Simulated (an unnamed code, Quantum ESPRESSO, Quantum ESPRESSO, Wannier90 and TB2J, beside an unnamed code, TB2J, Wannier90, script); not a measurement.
**TB2J couplings of Fe3Si against the force theorem without a model**

Aim: the exchange couplings of Fe3Si from a Wannier model by TB2J, checked against a sum over the plane-wave states themselves.

Method: PBE, plane waves, collinear spins, in Quantum ESPRESSO, Wannier90 and TB2J, beside the unnamed code.

This account leaves out most program logs.

In doubt: couplings from runs with rigid moments are approximate, which would bear on exchange couplings and what follows from them.

## (1) Starting point

The structure is tetragonal, space group P4/mmm (No. 123). Conventional cell: a = 2.836 Å, b = 2.836 Å, c = 5.507 Å, α = 90.00°, β = 90.00°, γ = 90.00°. Nearest to Fe lie 4 Si at 2.41 Å and 5 Fe at 2.46 to 2.67 Å. Nearest to Fe lie 8 Fe at 2.46 Å and 2 Si at 2.75 Å. Si has 10 Fe at 2.41 to 2.75 Å nearest. Farther neighbours are not listed.

The cell is taken from the Materials Project. The cell comes from a database of computed structures and need not be a phase that has been made.

## (2) Collinear state

Isotropic couplings come from the two spin channels of a collinear state, so this run has no spin–orbit coupling. It also sets the energy scale for the windows.

Starting order: parallel moments.

Input file scf.in:

```
&control
  calculation = 'scf', prefix = 'w', outdir = './tmp', pseudo_dir = './pseudo'
/
&system
  ibrav = 0, nat = 4, ntyp = 2
  ecutwfc = 68
  occupations = 'smearing', smearing = 'fd', degauss = 0.003675
  nbnd = 46
  nspin = 2
  starting_magnetization(1) = 0.262
/
&electrons
  conv_thr = 1e-09, mixing_beta = 0.4, mixing_mode = 'plain', electron_maxstep = 100
/
CELL_PARAMETERS angstrom
 2.83563800 0.00000000 0.00000000
 0.00000000 2.83563800 0.00000000
 0.00000000 0.00000000 5.50704100
ATOMIC_SPECIES
 Fe 1.0 Fe.upf
 Si 1.0 Si.upf
ATOMIC_POSITIONS crystal
 Fe 0.50000000 0.50000000 0.75776500
 Fe 0.00000000 0.00000000 0.50000000
 Fe 0.50000000 0.50000000 0.24223500
 Si 0.00000000 0.00000000 0.00000000
K_POINTS automatic
 6 6 3 0 0 0
```

Run with:

```console
$ OMP_NUM_THREADS=1 mpirun -n 4 pw.x -nk 4 -in scf.in > scf.out
```

This step gave:

```
Fermi energy           : 17.97 eV
magnetization          : 5.19 μB
absolute magnetization : 5.8 μB
```

Spin moment in the sphere by atom:

```csv
atom,spin moment in the sphere (μB)
Fe1,1.38
Fe2,2.69
Fe3,1.38
Si4,-0.08
```

The run ends ferromagnetic, in the typed pattern.

## (3) Non-self-consistent run

This interface needs every point of a uniform mesh, without symmetry, and many empty states for the outer window.

Input file nscf.in:

```
&control
  calculation = 'nscf', prefix = 'w', outdir = './tmp', pseudo_dir = './pseudo', verbosity = 'low'
/
&system
  ibrav = 0, nat = 4, ntyp = 2
  ecutwfc = 68
  occupations = 'smearing', smearing = 'fd', degauss = 0.003675
  nbnd = 76
  nspin = 2
  starting_magnetization(1) = 0.262
  nosym = .true., noinv = .true.
/
&electrons
  conv_thr = 1e-09, mixing_beta = 0.4, mixing_mode = 'plain', electron_maxstep = 100, diago_full_acc = .true.
/
CELL_PARAMETERS angstrom
 2.83563800 0.00000000 0.00000000
 0.00000000 2.83563800 0.00000000
 0.00000000 0.00000000 5.50704100
ATOMIC_SPECIES
 Fe 1.0 Fe.upf
 Si 1.0 Si.upf
ATOMIC_POSITIONS crystal
 Fe 0.50000000 0.50000000 0.75776500
 Fe 0.00000000 0.00000000 0.50000000
 Fe 0.50000000 0.50000000 0.24223500
 Si 0.00000000 0.00000000 0.00000000
K_POINTS crystal
48
 0.0000000000 0.0000000000 0.0000000000 0.02083333
 0.0000000000 0.0000000000 0.3333333333 0.02083333
 0.0000000000 0.0000000000 0.6666666667 0.02083333
 ... (the rest of the uniform mesh)
```

Run with:

```console
$ OMP_NUM_THREADS=1 mpirun -n 4 pw.x -nk 4 -in nscf.in > nscf.out
```

## (4) The interface to Wannier90, spin up

Overlaps and projections are written for Wannier90; the same call with spin_component = 'down' serves the other channel.

Input file pw2wan.in:

```
&inputpp
  outdir = './tmp', prefix = 'w', seedname = 'w_up'
  write_mmn = .true., write_amn = .true., spin_component = 'up'
/
```

Run with:

```console
$ OMP_NUM_THREADS=1 mpirun -n 4 pw2wannier90.x -in pw2wan.in > pw2wannier90_up.out
```

## (5) Wannier90, spin up

The subspace is chosen for smoothness across the zone with the frozen states kept; with no localisation steps the functions are the projections of the trial orbitals on that subspace.

Input file w_up.win:

```
num_wann = 31
num_bands = 64
exclude_bands = 1-12
dis_win_max = 64.57
dis_froz_max = 19.97
dis_num_iter = 200
dis_conv_tol = 1e-7
dis_mix_ratio = 0.8
num_iter = 0
conv_tol = 1e-6
conv_window = 4
num_print_cycles = 50
guiding_centres = true
write_hr = true
write_xyz = true
begin projections
f=0.500000,0.500000,0.757765:s;p;d
f=0.000000,0.000000,0.500000:s;p;d
f=0.500000,0.500000,0.242235:s;p;d
f=0.000000,0.000000,0.000000:s;p
end projections
begin unit_cell_cart
ang
 2.83563800 0.00000000 0.00000000
 0.00000000 2.83563800 0.00000000
 0.00000000 0.00000000 5.50704100
end unit_cell_cart
begin atoms_frac
Fe 0.50000000 0.50000000 0.75776500
Fe 0.00000000 0.00000000 0.50000000
Fe 0.50000000 0.50000000 0.24223500
Si 0.00000000 0.00000000 0.00000000
end atoms_frac
mp_grid = 4 4 3
begin kpoints
 0.0000000000 0.0000000000 0.0000000000
 0.0000000000 0.0000000000 0.3333333333
 0.0000000000 0.0000000000 0.6666666667
 ... (the rest of the uniform mesh)
end kpoints
```

Run with:

```console
$ OMP_NUM_THREADS=1 mpirun -n 4 wannier90.x w_up > wannier90_up.out
```

Wannier90's subspace iteration was stopped at its cap, which is common practice; the check of the interpolation is the first test of the model.

Numbers from this step:

```
gauge-invariant spread : 17.79 Å²
diagonal spread        : 0.004736 Å²
off-diagonal spread    : 14.77 Å²
total spread           : 32.56 Å²
```

Interpolated by postw90 (geninterp) along a path through the zone, the model misses the run's bands near the Fermi energy by 19 meV r.m.s. (249 meV at most).

## (6) Wannier90, spin down

w_dn.win is the same file as w_up.win; the overlaps are those of the other spin channel.

Run with:

```console
$ OMP_NUM_THREADS=1 mpirun -n 4 wannier90.x w_dn > wannier90_dn.out
```

Wannier90's subspace iteration was stopped at its cap, which is common practice; the check of the interpolation is the first test of the model.

This step gave:

```
gauge-invariant spread : 18.17 Å²
diagonal spread        : 0.005845 Å²
off-diagonal spread    : 15.41 Å²
total spread           : 33.59 Å²
```

Interpolated by postw90 (geninterp) along a path through the zone, the model misses the run's bands near the Fermi energy by 12 meV r.m.s. (70 meV at most).

## (7) Couplings by TB2J, mesh 9×9×5

TB2J builds Green's functions from the two spin models and rotates the on-site exchange splitting of each magnetic atom.

Run with:

```console
$ OMP_NUM_THREADS=1 wann2J.py --posfile POSCAR --efermi 17.9720 --kmesh 9 9 5 --elements Fe --prefix_up w_up --prefix_down w_dn --emin -13.4 --nz 60 --rcut 8 --np 1 --output_path TB2J_results > tb2j.out
```

exchange.out, its first lines:

```text
==========================================================================================
Information:
Exchange parameters generated by TB2J 0.9.22
 Input from collinear Wannier90 data.
 Tight binding data from ./.
 Prefix of wannier function files:w_up and w_dn.
Warning: Please check if the noise level of Wannier function Hamiltonian to make sure it is much smaller than the exchange values.

Wannier90 WS interpolation: global ndegen Wigner-Seitz weights (scheme 1).

==========================================================================================
Cell (Angstrom):
2.83563800  0.00000000  0.00000000
0.00000000  2.83563800  0.00000000
0.00000000  0.00000000  5.50704100

==========================================================================================
Atoms:
(Note: charge and magmoms only count the wannier functions.)
Atom number        x             y             z       w_charge  w_magmom
Fe1             1.41781900    1.41781900    4.17304292    8.7232    1.3585
Fe2             0.00000000    0.00000000    2.75352050    7.9283    2.6695
Fe3             1.41781900    1.41781900    1.33399808    8.7230    1.3585
Si1             0.00000000    0.00000000    0.00000000    2.5567   -0.0941
Total                                                    27.9312    5.2924

==========================================================================================
Orbitals used in decomposition:
The name of the orbitals for the decomposition:
Fe1 : ['orb_1', 'orb_2', 'orb_3', 'orb_4', 'orb_5', 'orb_6', 'orb_7', 'orb_8', 'orb_9']
Fe2 : ['orb_1', 'orb_2', 'orb_3', 'orb_4', 'orb_5', 'orb_6', 'orb_7', 'orb_8', 'orb_9']
Fe3 : ['orb_1', 'orb_2', 'orb_3', 'orb_4', 'orb_5', 'orb_6', 'orb_7', 'orb_8', 'orb_9']

==========================================================================================
Exchange:
    i      j          R        J_iso(meV)          vector          distance(A)
----------------------------------------------------------------------------------------
   Fe2   Fe1   ( -1,   0,   0) 18.2046   (-1.418,  1.418,  1.420)  2.457
J_iso: 18.2046
Combined J tensor (meV) [J = Jiso*I + DMI_antisymmetric + Jani_symmetric]:
[[18.205  0.     0.   ]
 [ 0.    18.205  0.   ]
 [ 0.     0.    18.205]]
----------------------------------------------------------------------------------------
   Fe2   Fe3   ( -1,   0,   0) 18.1848   (-1.418,  1.418, -1.420)  2.457
J_iso: 18.1848
Combined J tensor (meV) [J = Jiso*I + DMI_antisymmetric + Jani_symmetric]:
[[18.185  0.     0.   ]
 [ 0.    18.185  0.   ]
 [ 0.     0.    18.185]]
----------------------------------------------------------------------------------------
   Fe2   Fe1   (  0,  -1,   0) 18.2046   ( 1.418, -1.418,  1.420)  2.457
J_iso: 18.2046
Combined J tensor (meV) [J = Jiso*I + DMI_antisymmetric + Jani_symmetric]:
[[18.205  0.     0.   ]
 [ 0.    18.205  0.   ]
 [ 0.     0.    18.205]]
----------------------------------------------------------------------------------------
   Fe2   Fe3   (  0,  -1,   0) 18.1848   ( 1.418, -1.418, -1.420)  2.457
J_iso: 18.1848
```

## (8) The force theorem without a model

The same theorem can be summed over the plane-wave states with the whole exchange field, which needs no model and serves as the reference.

Input file input.yaml:

```yaml
crystal:
  lattice:
    - [2.835638, 0.0, 0.0]
    - [0.0, 2.835638, 0.0]
    - [0.0, 0.0, 5.507041]
  atoms:
    - { symbol: Fe, position: [0.5, 0.5, 0.757765], spin: 2.8 }
    - { symbol: Fe, position: [0.0, 0.0, 0.5], spin: 2.8 }
    - { symbol: Fe, position: [0.5, 0.5, 0.242235], spin: 2.8 }
    - { symbol: Si, position: [0.0, 0.0, 0.0] }
magnetization:
  spin_polarized: true
kpoints:
  mp_grid: { grid: [6, 6, 3] }
scf:
  occupations: { method: fermi_dirac, width: 0.1 }
  max_iter: 120
hamiltonian:
  xc: pbe
output:
  eigenstates:
    nscf_kmesh: { grid: [9, 9, 5] }
    top_band: c78
    exchange_couplings: { magnetic: [{ species: Fe }], moments: rigid }
```

Run with:

```console
$ dft run input.yaml --threads 4 --pin off --max-ram 8192MiB --backend cpu --events-out ev --progress --plain --runs-dir out
```

Wall time 7.7 s (4 threads); peak memory 0.6 GiB.

Both sets by shell (meV; means, or a range where the pairs of a shell differ clearly):

```
 pair  distance (Å)  pairs            TB2J  without a model
Fe-Fe         2.457     16            18.2             20.1
Fe-Fe         2.668      2            12.6             7.39
Fe-Fe         2.836     14   0.208 to 2.66   -0.377 to 1.39
Fe-Fe         3.893      8           -1.80            -2.25
Fe-Fe         4.010     20  -3.24 to 0.135   -2.60 to 0.469
Fe-Fe         4.553     16          -0.293          -0.0955
Fe-Fe         4.703     32  0.188 to 0.287            0.268
Fe-Fe         4.817      8           0.318            0.150
```

## (9) What came out

| Quantity | Value |
| --- | --- |
| J of Fe-Fe at 2.457 Å, TB2J (E = −Σ J e·e, ordered pairs) | 18.2 meV |
| J of Fe-Fe at 2.457 Å, without a model | 20.1 meV |
| r.m.s. difference over the listed pairs | 14 % of the reference |

What this shows: For the strongest shell of the reference, Fe-Fe at 2.457 Å, TB2J gives 18.2 meV and the sum without a model 20.1 meV; over all listed pairs the two differ by 14 % of the reference (r.m.s.). That is under the 25 % taken as the bar, though single shells miss by more. TB2J takes the on-site part of the exchange splitting and leaves out spin-dependent hoppings, so its couplings hang on the Wannier functions. The reference is free of that choice, but its convergence in the mesh wasn't tested. Potentials (norm-conserving and PAW), meshes and smearings (0.05 and 0.1 eV) differ too, and the largest site moments are 2.69 and 2.63 μB. Both rotate rigid moments at a frozen potential, which can miss size and sign. The typed state was kept; it was not shown to be the lowest, and a real sample may order otherwise.

[Logs and program files are shortened in this print: banners, set-up blocks, solver, clock and traceback lines can be left out without a mark of their own.]

[Logs are printed without paths, hosts, clocks, repeated set-up lines and the standing remarks that a program may print on its own settings, such as how far it seeks lower states.]

[Hosts, paths, dates, database ids (printed as entryN), source tags and the programs' standing remarks are cut or masked in the printed files.]

[Where a cell is said to come from a database of computed structures, the database is the Materials Project.]

[Lattice constants of own cells that a recipe calls measured were typed without a cited source.]

[This study's Quantum ESPRESSO runs used version 7.5.]
